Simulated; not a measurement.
**Band extrema and thermoelectric coefficients of SnSe2**

How do electrons and holes move in SnSe2? Find the band edges, their curvature and the transport coefficients against doping.

Calculated with an electronic-structure code; DFT PBEsol, scalar-relativistic, plane waves, PAW.

This is a report of a sequence of runs, with most program output left out.

## Step 1: Set-up

The structure is trigonal, space group P-3m1 (No. 164). Conventional cell: a = 3.811 Å, b = 3.811 Å, c = 6.136 Å, α = 90.00°, β = 90.00°, γ = 120.00°. Sn has 6 Se at 2.68 Å nearest. Nearest to Se lie 3 Sn at 2.68 Å. Farther neighbours and most contacts between anions are not listed.

## Step 2: A first look on a coarse mesh

A coarse mesh with broad smearing shows cheaply whether there is a gap and how far the cell is from rest. The later settings follow from it.

input.yaml

```yaml
crystal:
  lattice:
    - [3.811, 0.0, 0.0]
    - [-1.9055, 3.300423, 0.0]
    - [0.0, 0.0, 6.136]
  atoms:
    - { symbol: Sn, position: [0.0, 0.0, 0.0] }
    - { symbol: Se, position: [0.333333, 0.666667, 0.249] }
    - { symbol: Se, position: [0.666667, 0.333333, 0.751] }
kpoints:
  mp_grid: { grid: [6, 6, 4] }
hamiltonian:
  xc: pbesol
scf:
  occupations: { method: gaussian, width: 0.1 }
output:
  forces: true
  stress: true
  eigenvalues: true
```

On the command line:

```bash
$ dft run input.yaml --threads 16 --pin off --max-ram 61440MiB --backend cuda --events-out ev --progress --plain --runs-dir out
```

Elapsed: 2.1 s, on 1 × NVIDIA GB200 with 16 threads of Arm Neoverse V2, shared host; peak memory 1.1 GiB; 2.3 s of CPU time.

This step gave:

| Quantity | Value |
| --- | --- |
| free energy | -16799.1730 eV |
| pressure | 2.543 GPa |
| energy per atom | -5599.7243 eV |
| volume per atom | 25.73 Å³ |
| VBM k | 0, 0, 0 |
| CBM k | 0, -0.5, 0.25 |
| gap on the ground-state mesh | 0.7487 eV |
| direct gap on the ground-state mesh | 1.005 eV |

Force by atom:

| atom | x (eV/Å) | y (eV/Å) | z (eV/Å) | size |
| --- | --- | --- | --- | --- |
| Sn1 | 0.000 | 0.000 | 0.000 | 0.000 |
| Se2 | 0.000 | 0.000 | 0.592 | 0.592 |
| Se3 | 0.000 | 0.000 | -0.592 | 0.592 |

The cell starts compressed (2.5 GPa), and the mesh shows a gap of 0.75 eV.

## Step 3: Relaxing the structure, k-mesh 9×9×6

Band edges move by tens of meV for each per cent of volume, so cell and ions are relaxed before anything is read from the bands.

input.yaml, the sections that differ from step 2:

```yaml
kpoints:
  mp_grid: { grid: [9, 9, 6] }
scf:
  occupations: { method: gaussian, width: 0.02 }
relax:
  adjacent_minimum: "off"
  f_tol: 0.005
  max_steps: 80
  cell: { stress_tol: 0.05 }
# crystal, hamiltonian, output: as in step 2
```

Run time: 4.6 s. Hardware: 1 × NVIDIA GB200 with 16 threads; peak memory 1.1 GiB.

Step by step:

| step | energy less that of the first step (eV) | largest force component (eV/Å) | pressure (GPa) | volume (Å³) |
| --- | --- | --- | --- | --- |
| 1 | 0.0000 | 0.6012 | 2.50 | 77.18 |
| 2 | 0.1318 | 1.0690 | -2.94 | 76.25 |
| 3 | -0.0351 | 0.0854 | -0.34 | 77.54 |
| 4 | -0.0359 | 0.0114 | -0.06 | 77.68 |
| 5 | -0.0360 | 0.0015 | -0.01 | 77.74 |
| 6* | -0.0361 | 0.0016 | -0.01 | 77.74 |

Relaxation steps marked * repeat the geometry before them on a plane-wave basis chosen anew for their cell, so energy and pressure can jump there. Relaxation step 2 was tried and not accepted.

The run keeps the 12 symmetry operations that it works with, so distortions that break them were not tested.

| conventional cell, symmetrised | before | after | change |
| --- | --- | --- | --- |
| a (Å) | 3.811 | 3.819 | +0.2 % |
| b (Å) | 3.811 | 3.819 | +0.2 % |
| c (Å) | 6.136 | 6.156 | +0.3 % |
| volume (Å³/atom) | 25.73 | 25.91 | +0.7 % |

The atoms that moved most (Å, as changes of fractional coordinates times the final cell):

| atom | dx | dy | dz | length |
| --- | --- | --- | --- | --- |
| Se2 | 0.000 | 0.000 | 0.054 | 0.054 |
| Se3 | 0.000 | 0.000 | -0.054 | 0.054 |

The relaxed structure:

```cif
data_structure
_symmetry_space_group_name_H-M 'P 1'
_symmetry_Int_Tables_number 1
_cell_length_a 3.8186
_cell_length_b 3.8186
_cell_length_c 6.1558
_cell_angle_alpha 90.000
_cell_angle_beta 90.000
_cell_angle_gamma 120.000
_cell_volume 77.74
loop_
_atom_site_label
_atom_site_type_symbol
_atom_site_fract_x
_atom_site_fract_y
_atom_site_fract_z
_atom_site_occupancy
Sn1 Sn 0.00000 0.00000 0.00000 1
Se2 Se 0.33333 0.66667 0.25769 1
Se3 Se 0.66667 0.33333 0.74231 1
```

Numbers from this step:

```yaml
free_energy: -16799.2201 eV
pressure: -0.01494 GPa
energy_per_atom: -5599.7400 eV
volume_per_atom: 25.91 Å³
vbm_k: 0.1111, 0.1111, 0
cbm_k: 0, 0.4444, 0.3333
gap_on_the_ground_state_mesh: 0.4938 eV
direct_gap_on_the_ground_state_mesh: 0.9920 eV
```

The relaxation ends with a largest force component of 0.0016 eV/Å and a pressure of -0.01 GPa.

## Step 4: Relaxing the structure, k-mesh 12×12×6

This relaxation starts from the cell in which the run before ended, with a plane-wave basis chosen for that cell.

input.yaml, the sections that differ from step 3:

```yaml
crystal:
  lattice:
    - [3.8186463827, 0.0, 0.0]
    - [-1.9093231914, 3.3070447755, 0.0]
    - [0.0, 0.0, 6.155821449]
  atoms:
    - { symbol: Sn, position: [0.0, 0.0, 0.0] }
    - { symbol: Se, position: [0.3333333333, 0.6666666667, 0.2576911849] }
    - { symbol: Se, position: [0.6666666667, 0.3333333333, 0.7423088151] }
kpoints:
  mp_grid: { grid: [12, 12, 6] }
# hamiltonian, scf, output, relax: as in step 3
```

Wall time 2.9 s (1 × NVIDIA GB200 with 16 threads); peak memory 1.1 GiB; 5.3 s of CPU time.

Little changed from the start: no atom moved by 0.005 Å and no cell edge by 0.1 %.

This step gave:

* free energy: -16799.2210 eV
* pressure: -0.01721 GPa
* energy per atom: -5599.7403 eV
* VBM k: 0.08333, 0.08333, 0
* CBM k: 0, 0.4167, 0.3333
* direct gap on the ground-state mesh: 0.9921 eV

## Step 5: Tight relaxation

The runs that follow take small differences, which need a base closer to rest than an ordinary relaxation gives.

Edit input.yaml of step 4 so:

```diff
@@ -14,3 +14,3 @@
 scf:
-  occupations: { method: gaussian, width: 0.02 }
+  occupations: { method: fixed }
 output:
@@ -21,4 +21,4 @@
   adjacent_minimum: "off"
-  f_tol: 0.005
-  max_steps: 80
-  cell: { stress_tol: 0.05 }
+  f_tol: 0.001
+  max_steps: 60
+  cell: { stress_tol: 0.01 }
```

Run time: 3.9 s. Hardware: 1 × NVIDIA GB200 with 16 threads; peak memory 1.1 GiB.

Little changed from the start: no atom moved by 0.005 Å and no cell edge by 0.1 %.

This step gave:

```yaml
pressure: 6.12e-4 GPa
volume_per_atom: 25.90 Å³
gap_on_the_ground_state_mesh: 0.4944 eV
direct_gap_on_the_ground_state_mesh: 0.9966 eV
```

## Step 6: Bands over the whole zone

Transport needs the bands over the whole zone. They are solved at fixed density on 18×18×8 points, with empty bands.

input.yaml

```yaml
crystal:
  lattice:
    - [3.8178116387, 0.0, 0.0]
    - [-1.9089058194, 3.3063218659, 0.0]
    - [0.0, 0.0, 6.1563051943]
  atoms:
    - { symbol: Sn, position: [0.0, 0.0, 0.0] }
    - { symbol: Se, position: [0.3333333333, 0.6666666667, 0.2577212256] }
    - { symbol: Se, position: [0.6666666667, 0.3333333333, 0.7422787744] }
kpoints:
  mp_grid: { grid: [12, 12, 6] }
  band_path:
    path:
      - [[0.0, 0.0, 0.0], [0.5, 0.0, 0.0], [0.33333333, 0.33333333, 0.0], [0.0, 0.0, 0.0], [0.0, 0.0, 0.5], [0.5, 0.0, 0.5], [0.33333333, 0.33333333, 0.5], [0.0, 0.0, 0.5]]
      - [[0.5, 0.0, 0.5], [0.5, 0.0, 0.0]]
      - [[0.33333333, 0.33333333, 0.0], [0.33333333, 0.33333333, 0.5]]
    npoints: 8
hamiltonian:
  xc: pbesol
scf:
  occupations: { method: gaussian, width: 0.01 }
  n_extra_bands: 9
output:
  eigenvalues: true
  boltztrap: { nscf_kmesh: [18, 18, 8] }
checkpoint:
  read: start.run
  write: ck
  compress: false
  write_wavefunctions: false
  write_every: 100000
```

Run time: 3.1 s. Hardware: 1 × NVIDIA GB200 with 16 threads; peak memory 1 GiB.

The electronic bands at the labelled points (eV, zero at the Fermi level of the run; v1 is the highest filled band, c1 the lowest empty one):

| point | v4 | v3 | v2 | v1 | c1 | c2 | c3 | c4 |
| --- | --- | --- | --- | --- | --- | --- | --- | --- |
| Γ | -0.84 | -0.60 | -0.60 | -0.39 | 0.61 | 2.71 | 4.33 | 4.33 |
| halfway | -2.64 | -2.11 | -0.56 | -0.36 | 1.61 | 3.50 | 4.92 | 5.17 |
| M | -3.31 | -2.79 | -1.70 | -0.55 | 0.85 | 3.33 | 4.88 | 4.88 |
| halfway | -3.43 | -3.21 | -1.70 | -1.59 | 1.03 | 4.80 | 4.95 | 5.86 |
| K | -3.86 | -3.55 | -1.98 | -1.98 | 0.76 | 5.98 | 5.98 | 6.73 |
| halfway | -3.58 | -1.64 | -1.53 | -0.48 | 1.72 | 4.57 | 4.65 | 5.22 |
| Γ | -0.84 | -0.60 | -0.60 | -0.39 | 0.61 | 2.71 | 4.33 | 4.33 |
| halfway | -0.92 | -0.92 | -0.49 | -0.49 | 1.57 | 2.69 | 4.17 | 4.17 |
| A | -0.96 | -0.96 | -0.41 | -0.41 | 2.19 | 2.59 | 4.03 | 4.03 |
| halfway | -2.12 | -1.93 | -1.74 | -0.71 | 1.25 | 4.15 | 5.25 | 5.33 |
| L | -2.57 | -2.31 | -1.19 | -1.02 | 0.37 | 3.71 | 4.32 | 5.41 |
| halfway | -3.73 | -3.06 | -0.91 | -0.74 | 1.27 | 3.97 | 4.72 | 5.19 |
| H | -4.45 | -3.99 | -0.67 | -0.67 | 2.00 | 4.05 | 4.05 | 5.58 |
| halfway | -2.95 | -2.25 | -1.26 | -1.11 | 1.79 | 4.14 | 5.34 | 5.39 |
| A | -0.96 | -0.96 | -0.41 | -0.41 | 2.19 | 2.59 | 4.03 | 4.03 |
| jump to L | -2.57 | -2.31 | -1.19 | -1.02 | 0.37 | 3.71 | 4.32 | 5.41 |
| halfway | -2.91 | -2.69 | -1.20 | -0.78 | 0.38 | 3.59 | 5.10 | 5.31 |
| M | -3.31 | -2.79 | -1.70 | -0.55 | 0.85 | 3.33 | 4.88 | 4.88 |
| jump to K | -3.86 | -3.55 | -1.98 | -1.98 | 0.76 | 5.98 | 5.98 | 6.73 |
| halfway | -4.21 | -3.78 | -1.32 | -1.32 | 1.33 | 4.95 | 4.95 | 6.20 |
| H | -4.45 | -3.99 | -0.67 | -0.67 | 2.00 | 4.05 | 4.05 | 5.58 |

On this path the gap is indirect, 0.53 eV, with the valence top between K and Γ and the conduction bottom between L and M. The least direct gap is 1.00 eV.

## Step 7: Locating the extrema

An extremum need not lie on a mesh point. Small steps around each candidate give slope and curvature, and a Newton step moves towards the true extremum.

input.yaml, the sections that differ from step 6:

```yaml
kpoints:
  mp_grid: { grid: [12, 12, 6] }
output:
  eigenvalues: true
  eigenstates:
    kpoints:
      - [0.0, 0.444444444, 0.375]
      - [0.032075015, 0.428406937, 0.375]
      - [0.0, 0.472222222, 0.375]
      - [0.0, 0.444444444, 0.426721667]
      - [0.022680461, 0.452746069, 0.375]
      - [0.022680461, 0.413462359, 0.375]
      - [0.022680461, 0.433104214, 0.411572741]
      - [0.022680461, 0.433104214, 0.338427259]
      [... 30 more points cut here ...]
# crystal, hamiltonian, scf, checkpoint: as in step 6
```

Wall time 2.3 s (1 × NVIDIA GB200 with 16 threads); peak memory 1.1 GiB; 3.1 s of CPU time.

## Step 8: Locating the extrema

input.yaml, the sections that differ from step 7:

```yaml
output:
  eigenvalues: true
  eigenstates:
    kpoints:
      - [0.0, 0.450874243, 0.341974612]
      - [0.010691672, 0.445528408, 0.341974612]
      - [0.0, 0.460133503, 0.341974612]
      - [0.0, 0.450874243, 0.359215167]
      - [0.007560154, 0.453641452, 0.341974612]
      - [0.007560154, 0.440546882, 0.341974612]
      - [0.007560154, 0.447094167, 0.354165526]
      - [0.007560154, 0.447094167, 0.329783698]
      [... 30 more points cut here ...]
# crystal, kpoints, hamiltonian, scf, checkpoint: as in step 7
```

The job ended after 1.6 s (1 × NVIDIA GB200 with 16 threads; peak memory 1.1 GiB).

## Step 9: Effective masses

The curvature is taken from levels at small steps around each extremum, in 13 directions and at two step lengths.

input.yaml, the sections that differ from step 8:

```yaml
output:
  eigenvalues: true
  eigenstates:
    kpoints:
      - [0.0, 0.451456404, 0.343282495]
      - [0.004860989, 0.44902591, 0.343282495]
      - [0.0, 0.455666144, 0.343282495]
      - [0.0, 0.451456404, 0.351120946]
      - [0.003437238, 0.45271452, 0.343282495]
      - [0.003437238, 0.446761049, 0.343282495]
      - [0.003437238, 0.449737785, 0.348825117]
      - [0.003437238, 0.449737785, 0.337739873]
      [... 204 more points cut here ...]
# crystal, kpoints, hamiltonian, scf, checkpoint: as in step 8
```

The job ended after 1.8 s (1 × NVIDIA GB200 with 16 threads; peak memory 1.1 GiB).

Numbers from this step:

- gap: 0.4664 eV
- least direct gap at the extrema: 0.9966 eV

Principal masses from central differences at 0.008 and 0.03 1/Å; none where several bands meet, where no mass tensor could be fitted or where the gap at the point is too small for a parabola. Band extrema:

| band | point | k1 | k2 | k3 | valleys in the zone | degeneracy | E - E_VBM (eV) | direct gap there (eV) | m1 (m_e) | m2 (m_e) | m3 (m_e) | DOS mass of one valley (m_e) | conductivity mass (m_e) | non-parabolicity (1/eV) |
| --- | --- | --- | --- | --- | --- | --- | --- | --- | --- | --- | --- | --- | --- | --- |
| conduction | (0,0.45,0.34) | 0 | 0.4515 | 0.3433 | 6 | 1 | 0.4664 | 1.125 | 0.181 | 0.281 | 0.615 | 0.315 | 0.28 | - |
| conduction | (0,0,0) | 0 | 0 | 0 | 1 | 1 | 0.8532 | 0.9966 | 0.0924 | 0.0924 | 0.1 | 0.095 | 0.0949 | 0.74 |
| conduction | (0.33,0.33,0) | 0.3333 | 0.3333 | 0 | 2 | 1 | 1.007 | 2.738 | 0.365 | 0.66 | 0.66 | 0.542 | 0.52 | - |
| valence | (0.08,0.08,0) | 0.0808 | 0.0808 | 0 | 6 | 1 | 0 | 2.043 | 0.354 | 1.59 | 1.94 | 1.03 | 0.757 | - |

Cartesian directions of the cell. Directional masses, by row:

| band | point | branch from the edge | offset from the edge (eV) | m along 100 (m_e) | m along 010 (m_e) | m along 001 (m_e) | m along 110 (m_e) | m along 101 (m_e) | m along 011 (m_e) | m along 111 (m_e) |
| --- | --- | --- | --- | --- | --- | --- | --- | --- | --- | --- |
| conduction | (0,0.45,0.34) | 1 | 0 | 0.181 | 0.615 | 0.281 | 0.279 | 0.22 | 0.389 | 0.281 |
| conduction | (0,0,0) | 1 | 0 | 0.0925 | 0.0925 | 0.1 | 0.0925 | 0.0962 | 0.0962 | 0.0949 |
| conduction | (0.33,0.33,0) | 1 | 0 | 0.661 | 0.661 | 0.366 | 0.661 | 0.47 | 0.47 | 0.52 |
| valence | (0.08,0.08,0) | 1 | 0 | 1.32 | 1.49 | 0.394 | 1.57 | 1.01 | 0.504 | 0.921 |

The refined gap is 0.466 eV, 28 meV under the value on the ground-state mesh, which misses an extremum.

(Part 1 of 2 ends here.)

[Launcher and loader lines and one remark on files are left out of these logs.]

[Logs are printed without paths, hosts, clocks, repeated set-up lines and the standing remarks that a program may print on its own settings, such as how far it seeks lower states.]

[Hosts, paths, dates, database ids (printed as entryN), source tags and the programs' standing remarks are cut or masked in the printed files.]
